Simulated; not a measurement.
## H_i (antibonding, by P) in BP (F-43m), charge −1

One charge state (−1) of a hydrogen interstitial in BP (F-43m), run in a cell of 54 host atoms with 1 H put in.

Main program and level: unnamed code; plane-wave PAW DFT, r2SCAN; relaxation and single points of a defect supercell at fixed charge in a uniform background.

### Step 1. The starting structure

The cell holds 55 atoms: 27 B, 27 P and 1 H. Cell: a = 9.334 Å, b = 9.334 Å, c = 9.334 Å, α = 60.0°, β = 60.0°, γ = 60.0°. It derives from BP (space group F-43m). Nearest the centre at fractional (0.189, 0.523, 0.523): H55 at 0.00 Å, P10 at 1.39 Å, B17 at 1.95 Å, B29 at 1.95 Å, B33 at 1.95 Å, P46 at 2.13 Å, P8 at 2.13 Å, P4 at 2.13 Å. The cell carries charge −1.

The host's dielectric constants go in as inputs: 9.31 for the electrons alone, 9.42 with the ions, computed on the host (DFPT, PBEsol, on the r2SCAN cell), and a cell off the functional's own equilibrium shifts the ionic part.

The relaxed host is scaled by −3.0 % along all axes; the dielectric constants are those of the unstrained host.

The cell's shortest repeat is 9.3 Å.

### Step 2. Relaxing the atoms, r2SCAN

Random displacements of about 0.05 Å break the site symmetry at the start, so that the relaxation can reach a distorted minimum if there is one. Forces are taken on a 2×2×2 shifted mesh. The cell holds 1 electron more than the neutral one, with a uniform background that keeps it neutral on the whole.

Contents of qm1.relax/input.yaml:

```yaml
crystal:
  lattice:
    - [0.0, 6.60041954, 6.60041954]
    - [6.60041954, 0.0, 6.60041954]
    - [6.60041954, 6.60041954, 0.0]
  atoms:
    - { symbol: B, position: [0.0, 0.0, 0.0] }
    - { symbol: P, position: [0.25, 0.25, 0.25] }
    - { symbol: B, position: [0.0, 0.0, 0.33333333] }
    - { symbol: P, position: [0.25, 0.25, 0.58333333] }
    - { symbol: B, position: [0.0, 0.0, 0.66666667] }
    - { symbol: P, position: [0.25, 0.25, 0.91666667] }
    - { symbol: B, position: [0.0, 0.33333333, 0.0] }
    - { symbol: P, position: [0.25, 0.58333333, 0.25] }
    - { symbol: B, position: [0.0, 0.33333333, 0.33333333] }
    - { symbol: P, position: [0.25, 0.58333333, 0.58333333] }
    - { symbol: B, position: [0.0, 0.33333333, 0.66666667] }
    - { symbol: P, position: [0.25, 0.58333333, 0.91666667] }
    - { symbol: B, position: [0.0, 0.66666667, 0.0] }
    - { symbol: P, position: [0.25, 0.91666667, 0.25] }
    - { symbol: B, position: [0.0, 0.66666667, 0.33333333] }
    - { symbol: P, position: [0.25, 0.91666667, 0.58333333] }
    - { symbol: B, position: [0.0, 0.66666667, 0.66666667] }
    - { symbol: P, position: [0.25, 0.91666667, 0.91666667] }
    - { symbol: B, position: [0.33333333, 0.0, 0.0] }
    - { symbol: P, position: [0.58333333, 0.25, 0.25] }
    - { symbol: B, position: [0.33333333, 0.0, 0.33333333] }
    - { symbol: P, position: [0.58333333, 0.25, 0.58333333] }
    - { symbol: B, position: [0.33333333, 0.0, 0.66666667] }
    - { symbol: P, position: [0.58333333, 0.25, 0.91666667] }
    - { symbol: B, position: [0.33333333, 0.33333333, 0.0] }
    - { symbol: P, position: [0.58333333, 0.58333333, 0.25] }
    - { symbol: B, position: [0.33333333, 0.33333333, 0.33333333] }
    - { symbol: P, position: [0.58333333, 0.58333333, 0.58333333] }
    - { symbol: B, position: [0.33333333, 0.33333333, 0.66666667] }
    - { symbol: P, position: [0.58333333, 0.58333333, 0.91666667] }
    - { symbol: B, position: [0.33333333, 0.66666667, 0.0] }
    - { symbol: P, position: [0.58333333, 0.91666667, 0.25] }
    - { symbol: B, position: [0.33333333, 0.66666667, 0.33333333] }
    - { symbol: P, position: [0.58333333, 0.91666667, 0.58333333] }
    - { symbol: B, position: [0.33333333, 0.66666667, 0.66666667] }
    - { symbol: P, position: [0.58333333, 0.91666667, 0.91666667] }
    - { symbol: B, position: [0.66666667, 0.0, 0.0] }
    - { symbol: P, position: [0.91666667, 0.25, 0.25] }
    - { symbol: B, position: [0.66666667, 0.0, 0.33333333] }
    - { symbol: P, position: [0.91666667, 0.25, 0.58333333] }
    - { symbol: B, position: [0.66666667, 0.0, 0.66666667] }
    - { symbol: P, position: [0.91666667, 0.25, 0.91666667] }
    - { symbol: B, position: [0.66666667, 0.33333333, 0.0] }
    - { symbol: P, position: [0.91666667, 0.58333333, 0.25] }
    - { symbol: B, position: [0.66666667, 0.33333333, 0.33333333] }
    - { symbol: P, position: [0.91666667, 0.58333333, 0.58333333] }
    - { symbol: B, position: [0.66666667, 0.33333333, 0.66666667] }
    - { symbol: P, position: [0.91666667, 0.58333333, 0.91666667] }
    - { symbol: B, position: [0.66666667, 0.66666667, 0.0] }
    - { symbol: P, position: [0.91666667, 0.91666667, 0.25] }
    - { symbol: B, position: [0.66666667, 0.66666667, 0.33333333] }
    - { symbol: P, position: [0.91666667, 0.91666667, 0.58333333] }
    - { symbol: B, position: [0.66666667, 0.66666667, 0.66666667] }
    - { symbol: P, position: [0.91666667, 0.91666667, 0.91666667] }
    - { symbol: H, position: [0.189277, 0.522611, 0.522611] }
  host:
    repeats: [3, 3, 3]
    atoms:
      - { symbol: B, position: [0.0, 0.0, 0.0] }
      - { symbol: P, position: [0.75, 0.75, 0.75] }
total_charge: -1
basis:
  ecutwfc: 500
  xc_grid: 2
hamiltonian:
  xc: r2scan
  pseudopotentials: { kind: paw, paw: { folder: soft_1 } }
kpoints:
  mp_grid: { grid: [2, 2, 2], shift: [0.5, 0.5, 0.5] }
scf:
  occupations: { method: fixed }
  max_iter: 80
output:
  forces: true
  charged_corrections:
    epsilon: 9.31
    static_epsilon: 9.42
    defect_position: [0.189277, 0.522611, 0.522611]
relax:
  f_tol: 0.02
  max_steps: 80
  random_displacement: { amplitude: 0.05, seed: 1738 }
checkpoint:
  write: "../qm1.relax.run"
  compress: false
  write_wavefunctions: true
  write_every: 100000
```

Launch:

```sh
> dft run input.yaml --threads 4 --pin off --max-ram 7536MiB --backend cpu --events-out ev --progress --plain --runs-dir out
```

Numbers of over 12 decimals in the logs are rounded to 6 here.

Output:

```text
[... repeated set-up lines and file paths are left out, and long positions are rounded to six places ...]
Engine: dft, aarch64-unknown-linux-gnu
Pseudopotentials: kind: paw
Pseudopotential: B, paw, valence charge 3, recommended cutoff 500 eV (meta_gga), soft_1/B.paw
Pseudopotential: P, paw, valence charge 5, recommended cutoff 500 eV (meta_gga), soft_1/P.paw
Pseudopotential: H, paw, valence charge 1, recommended cutoff 500 eV (meta_gga), soft_1/H.paw
Functional definition: r2SCAN
  parameter k0 = 0.174
  parameter k1 = 0.065
  parameter a1 = 4.9479
  exchange = r2scan_x(k0 = k0, k1 = k1, a1 = a1)
  correlation = r2scan_c
Crystal: 55 atoms, lattice volume = 575.102 Å³
Basis set: ecut = 500 eV, 14553 PW (Γ), exchange–correlation on 144×144×144 points (8 copies of the dense FFT grid, shifted against one another)
Bands: 164, of which v1, the nominal top of the filled ones, is band 109 counted from 1 (108 counted from 0)
Symmetry: 1 space group operations
k-points: 4 of 8 (time reversal used)
Non-local potential: B, projectors of the file, l = 0: 2, l = 1: 2, l = 2: 1
Non-local potential: P, projectors of the file, l = 0: 2, l = 1: 2, l = 2: 1
Non-local potential: H, projectors of the file, l = 0: 2, l = 1: 1
PAW form: soft (Blöchl's): semilocal exchange-correlation on the pseudo side does not see the compensation charge
PAW frozen core: B, regenerated for the run's functional (the file was generated under x = pbe(κ = 0.804, μ = 0.219515), c = pbe(β = 0.066725))
PAW frozen core: P, regenerated for the run's functional (the file was generated under x = pbe(κ = 0.804, μ = 0.219515), c = pbe(β = 0.066725))
PAW one-centre angular grid: B, 302 points (default); XC on 223 of its mesh's 2233 points in the sphere
PAW one-centre angular grid: P, 302 points (default); XC on 160 Gauss nodes
PAW one-centre angular grid: H, 302 points (default); XC on 160 Gauss nodes
Initial density: superposition of atomic densities (chi_scale 0.1, normalization cell, long waves kept (reshape's long-wave potential 0.00 eV rms))
Initial wavefunctions: pseudopotential atomic-orbital guess
Functional: x = r2scan, c = r2scan; τ floored in thin density (d = 2e-4 eV/Å³)
SCF iter   1: F=—  HF=-24760.683339 eV  |F-HF|=—  |Δ(HF+E_count)|=         —  Δρ=1.02e-1  dr2=6.44e1  dr2_τ=7.71e0  ethr=3.10e-3  ⟨swp⟩=5.8  Hψ=2362  notcnv=0  defer=202
preconditioner: auto → Resta (q_TF=auto, 2.321 Å⁻¹)  ε∞=4.4  [insulator: Δε(μ)=1.496 eV  Ē_g=12.347 eV  n_scr=112 (ndim 8)  ℏωp=22.9 eV  f_vac=0.000  ε∞_Penn≈4.4]
SCF iter   2: F=—  HF=-24748.264355 eV  |F-HF|=—  |Δ(HF+E_count)|=    1.24e1  Δρ=4.96e-2  dr2=1.37e1  dr2_τ=3.13e-1  ethr=3.10e-3  ⟨swp⟩=3.0  Hψ=1172  notcnv=0  defer=204
SCF iter   3: F=—  HF=-24746.640884 eV  |F-HF|=—  |Δ(HF+E_count)|=    1.62e0  Δρ=9.27e-3  dr2=5.19e-1  dr2_τ=1.72e-2  ethr=3.10e-3  ⟨swp⟩=2.0  Hψ=823  notcnv=0  defer=193
SCF iter   4: F=—  HF=-24746.675018 eV  |F-HF|=—  |Δ(HF+E_count)|=   3.41e-2  Δρ=1.65e-3  dr2=1.10e-2  dr2_τ=8.20e-4  ethr=2.38e-4  ⟨swp⟩=3.0  Hψ=912  notcnv=0  defer=212
SCF iter   5: F=—  HF=-24746.678876 eV  |F-HF|=—  |Δ(HF+E_count)|=   3.86e-3  Δρ=2.50e-4  dr2=3.89e-4  dr2_τ=3.76e-5  ethr=5.04e-6  ⟨swp⟩=2.0  Hψ=804  notcnv=0  defer=212
SCF iter   6: F=—  HF=-24746.678759 eV  |F-HF|=—  |Δ(HF+E_count)|=   1.18e-4  Δρ=6.48e-5  dr2=4.11e-5  dr2_τ=1.71e-6  ethr=1.78e-7  ⟨swp⟩=2.0  Hψ=1071  notcnv=0  defer=212
SCF iter   7: F=-24746.678756 eV  HF=-24746.678759 eV  |F-HF|=2.50e-6  |Δ(HF+E_count)|=   1.76e-7  Δρ=1.81e-5  dr2=3.48e-6  dr2_τ=1.10e-7  ethr=4.59e-9  ⟨swp⟩=5.8  Hψ=1943  notcnv=0
SCF 1 converged in 7 iterations: F = -24746.678756 eV  dr2 = 3.48e-6
  greatest PAW one-centre occupation: 0.772 electrons in one spin orbital (limit 2), on the P atom at site 45 (counted from 0), in its partial waves of l = 0
relax step   1: F+E_penalty+E_count = -24746.67875617 eV  Δ(F+E_penalty+E_count) = +0.000e0 eV  max|allowed force component| = 3.251e0 eV/Å  Δτ_max = 0.0000 Å  (7 SCF iters, dr2 threshold 1.00e-5 eV, accepted)
[... the SCF cycles and remarks between the steps are left out from here to the last step ...]
relax step   2: F+E_penalty+E_count = -24748.75093566 eV  Δ(F+E_penalty+E_count) = -2.072e0 eV  max|allowed force component| = 1.763e0 eV/Å  Δτ_max = 0.1842 Å  (5 SCF iters, dr2 threshold 1.00e-4 eV, accepted)
relax step   3: F+E_penalty+E_count = -24749.47702285 eV  Δ(F+E_penalty+E_count) = -7.261e-1 eV  max|allowed force component| = 3.221e-1 eV/Å  Δτ_max = 0.2000 Å  (5 SCF iters, dr2 threshold 1.00e-4 eV, accepted)
relax step   4: F+E_penalty+E_count = -24749.53222771 eV  Δ(F+E_penalty+E_count) = -5.520e-2 eV  max|allowed force component| = 4.066e-2 eV/Å  Δτ_max = 0.1304 Å  (5 SCF iters, dr2 threshold 6.49e-6 eV, accepted)
relax step   5: F+E_penalty+E_count = -24749.53266451 eV  Δ(F+E_penalty+E_count) = -4.368e-4 eV  max|allowed force component| = 3.722e-2 eV/Å  Δτ_max = 0.0089 Å  (5 SCF iters, accepted)
SCF iter   1: F=—  HF=-24749.533265 eV  |F-HF|=—  |Δ(HF+E_count)|=         —  Δρ=1.40e-4  dr2=8.69e-5  dr2_τ=4.43e-5  ethr=4.69e-7  ⟨swp⟩=5.0  Hψ=1310  notcnv=0  defer=212
SCF iter   2: F=—  HF=-24749.533094 eV  |F-HF|=—  |Δ(HF+E_count)|=   1.71e-4  Δρ=8.17e-5  dr2=2.52e-5  dr2_τ=2.71e-7  ethr=3.99e-8  ⟨swp⟩=3.0  Hψ=1104  notcnv=0  defer=212
SCF iter   3: F=—  HF=-24749.533095 eV  |F-HF|=—  |Δ(HF+E_count)|=   6.56e-7  Δρ=7.90e-6  dr2=4.15e-7  dr2_τ=2.20e-8  ethr=1.16e-8  ⟨swp⟩=2.8  Hψ=875  notcnv=0  defer=212
SCF iter   4: F=-24749.533095 eV  HF=-24749.533095 eV  |F-HF|=4.31e-9  |Δ(HF+E_count)|=   4.83e-8  Δρ=2.51e-6  dr2=3.34e-8  dr2_τ=2.09e-9  ethr=4.59e-11  ⟨swp⟩=6.0  Hψ=1973  notcnv=0
SCF 6 converged in 4 iterations: F = -24749.533095 eV  dr2 = 3.34e-8
relax step   6: F+E_penalty+E_count = -24749.53309474 eV  Δ(F+E_penalty+E_count) = -4.302e-4 eV  max|allowed force component| = 4.037e-3 eV/Å  Δτ_max = 0.0021 Å  (4 SCF iters, accepted)
NSCF: frozen V_eff on 4 k-points
the band table was solved once a step of the walk had ended and its energy, with any forces and stress, was formed, with the checks that follow a solve (3890 applications of the Hamiltonian). They found nothing against the state; [...]
iter 1 solved again at ethr=1.53e-11 eV; its pass at ethr=3.10e-3 eV (dr2=3.34e-8 eV) is discarded
SCF iter   1: F=—  HF=-24749.533095 eV  |F-HF|=—  |Δ(HF+E_count)|=         —  Δρ=2.51e-6  dr2=3.34e-8  dr2_τ=2.09e-9  ethr=1.53e-11  ⟨swp⟩=1.0  Hψ=1828  notcnv=0
SCF iter   2: F=-24749.533095 eV  HF=-24749.533095 eV  |F-HF|=3.62e-9  |Δ(HF+E_count)|=   6.39e-9  Δρ=1.50e-6  dr2=1.09e-8  dr2_τ=1.65e-10  ethr=1.53e-11  ⟨swp⟩=3.8  Hψ=1350  notcnv=0
SCF 7 converged in 2 iterations: F = -24749.533095 eV  dr2 = 1.09e-8
NSCF: frozen V_eff on 4 k-points
the band table was solved once a step of the walk had ended and its energy, with any forces and stress, was formed, with the checks that follow a solve (2430 applications of the Hamiltonian). They found nothing against the state; [...]
SCF converged after 2 iterations
Free energy (F): -24749.533095 eV
Harris-Foulkes:  -24749.533095 eV  (|F-HF|=3.62e-9)
Internal energy: -24749.533095 eV  (E = F + TS)
E sigma→0 (E₀):  -24749.533095 eV
Fermi energy:    10.858347 eV
--- Per-component energies (eV) ---
  E_band       = 728.793785
  E_kinetic    = 3431.353715
  E_local      = -1456.825589  (includes V_loc(G=0)·N_el)
  E_nonlocal   = 1064.002193
  E_hartree    = 437.354377
  E_xc         = -2808.246084
  E_vxc        = -3038.913970  (∫ρ·V_xc dr)
  E_paw        = -17440.059011  (= ΣΔE_a)
  E_vpaw       = -283.628639  (= ΣTr[D̂ρ^β])
  E_aug_tail   = -0.000071  (compensation charges beyond the density's cutoff)
  E_vtau       = 138.097360  (kinetic-family band-sum trace: ∫τ·v_τ [+ j·A + Jᵃ·Aᵃ] dr)
  E_ewald      = -7974.161943
  E_core_change = -2.950681  (= ΣΔE_core)
  E_smearing   = -0.000000  (= −TS)
  E_closure    = 0.000000  (closes the sum)
  E_deformation_potential = -17.854842  (in the stress; not in F)
  Σ components = -24749.533095   (vs F -24749.533095, Δ=0.00e0)
--- Forces (eV/Å), atoms counted from 1 ---
  atom   1  B     -0.00011493     0.00024326     0.00117403
  atom   2  P      0.00015676     0.00169087    -0.00015982
  [... 1 atom left out ...]
  atom   4  P     -0.00004155    -0.00206540     0.00065656
  [... 3 atoms left out ...]
  atom   8  P      0.00001351     0.00050024    -0.00338715
  [... 1 atom left out ...]
  atom  10  P     -0.00315587    -0.00110182    -0.00349829
  atom  11  B      0.00055963    -0.00084446    -0.00161996
  [... 3 atoms left out ...]
  atom  15  B     -0.00113726    -0.00245762     0.00043666
  [... 1 atom left out ...]
  atom  17  B      0.00123305    -0.00001139    -0.00021599
  [... 11 atoms left out ...]
  atom  29  B      0.00121077    -0.00180581     0.00060322
  [... 3 atoms left out ...]
  atom  33  B     -0.00038040     0.00060769     0.00041584
  [... 12 atoms left out ...]
  atom  46  P     -0.00252726     0.00133571     0.00041336
  [... 8 atoms left out ...]
  atom  55  H      0.00198824     0.00403311     0.00239206
  max |Σ_I F_I| component: 2.20e-4 eV/Å
--- Charged-cell corrections in eV (Makov–Payne, q = -1.000 e, ε = 9.420) ---
  F (periodic)     = -24749.533095  (uncorrected; the corrections below are reported, never added to it)
  E_corr1          = +0.265458  (monopole, q²α_M/2εL)
  F Makov-Payne    = -24749.267637  (F + E_corr1; no measured alignment; for a localised charge, not one spread in a band: unchecked)
  no potential alignment in this run, which stands beside a crystal: run the host's input off dft write-host-input, and read the two finished runs by dft place-levels (neither reads a slab, a wire or a sheet, whose cell leaves a vacuum)
--- Band table (eV) ---
  k-point 0: bands = ["-6.5360", "-5.4288", "-4.7877", "-4.6692", [... 156 left out ...] "17.2112", "17.2113", "18.0488", "18.4271"]
  k-point 1: bands = ["-6.1625", "-5.7909", "-5.4140", "-5.0846", [... 156 left out ...] "17.2256", "17.3100", "17.3585", "17.5133"]
  [... further k-points left out ...]
--- Relaxed structure (6 steps of the walk, 6 accepted, 0 SCFs on fresh bases) ---
  F+E_penalty+E_count = -24749.53309474 eV   max|allowed force component| = 4.037e-3 eV/Å
  atoms:
    - { symbol: B, position: [0.001076, 0.000196, 0.000899] }
    - { symbol: P, position: [0.251316, 0.249857, 0.250550] }
    [... 1 atom left out ...]
    - { symbol: P, position: [0.249245, 0.254929, 0.582600] }
    [... 3 atoms left out ...]
    - { symbol: P, position: [0.249249, 0.581906, 0.255623] }
    [... 1 atom left out ...]
    - { symbol: P, position: [0.249048, 0.581704, 0.582397] }
    - { symbol: B, position: [-0.001086, 0.331561, 0.669638] }
    [... 3 atoms left out ...]
    - { symbol: B, position: [-0.001090, 0.668936, 0.332268] }
    [... 1 atom left out ...]
    - { symbol: B, position: [-0.001215, 0.668795, 0.669492] }
    [... 11 atoms left out ...]
    - { symbol: B, position: [0.336149, 0.331423, 0.669500] }
    [... 3 atoms left out ...]
    - { symbol: B, position: [0.336144, 0.668795, 0.332134] }
    [... 12 atoms left out ...]
    - { symbol: P, position: [0.922275, 0.581902, 0.582598] }
    [... 8 atoms left out ...]
    - { symbol: H, position: [0.167114, 0.499821, 0.500476] }
```

Wall time 2.3 min (4 threads of Arm Neoverse V1, shared host); peak memory 2.8 GiB.

Step by step:

| step | energy less that of the first step (eV) | largest force component (eV/Å) |
| --- | --- | --- |
| 1 | 0.0000 | 3.2511 |
| 2 | -2.0722 | 1.7626 |
| 3 | -2.7983 | 0.3221 |
| 4 | -2.8535 | 0.0407 |
| 5 | -2.8539 | 0.0372 |
| 6 | -2.8543 | 0.0040 |

The atoms that moved most (Å, from the sites as typed, ahead of the random displacement, the mean shift of all atoms taken out):

| atom | dx | dy | dz | length |
| --- | --- | --- | --- | --- |
| H55 | -0.297 | -0.298 | -0.297 | 0.515 |
| P4 | 0.027 | -0.015 | 0.027 | 0.041 |
| P46 | -0.015 | 0.027 | 0.027 | 0.041 |
| P8 | 0.027 | 0.027 | -0.015 | 0.041 |
| B29 | 0.005 | 0.032 | 0.005 | 0.033 |
| B33 | 0.005 | 0.006 | 0.032 | 0.033 |
| B17 | 0.032 | 0.005 | 0.006 | 0.033 |
| P10 | -0.018 | -0.018 | -0.018 | 0.030 |

The largest force component ends at 0.0040 eV/Å, within the tolerance of 0.02 eV/Å. The energy fell by 2.85 eV, counted from the randomly displaced start.

Neighbours of H55 at the end:

| atom | distance (Å) |
| --- | --- |
| P46 | 1.866 |
| P8 | 1.866 |
| P4 | 1.866 |
| P10 | 1.873 |
| B15 | 2.220 |
| B11 | 2.221 |
| B27 | 2.221 |
| B17 | 2.231 |
| B33 | 2.231 |
| B29 | 2.231 |

(Continued in part 2 of 2.)

[Logs are printed without paths, hosts, clocks, repeated set-up lines and the standing remarks that a program may print on its own settings, such as how far it seeks lower states.]

[Hosts, paths, dates, database ids (printed as entryN), source tags and the programs' standing remarks are cut or masked in the printed files.]

[A defect's name tells the site on which it was built; relaxed atoms can leave that site.]

[For some hosts the program warned that the k-mesh of the response run may be too coarse for force constants and the static dielectric constant; such warnings are not shown here.]
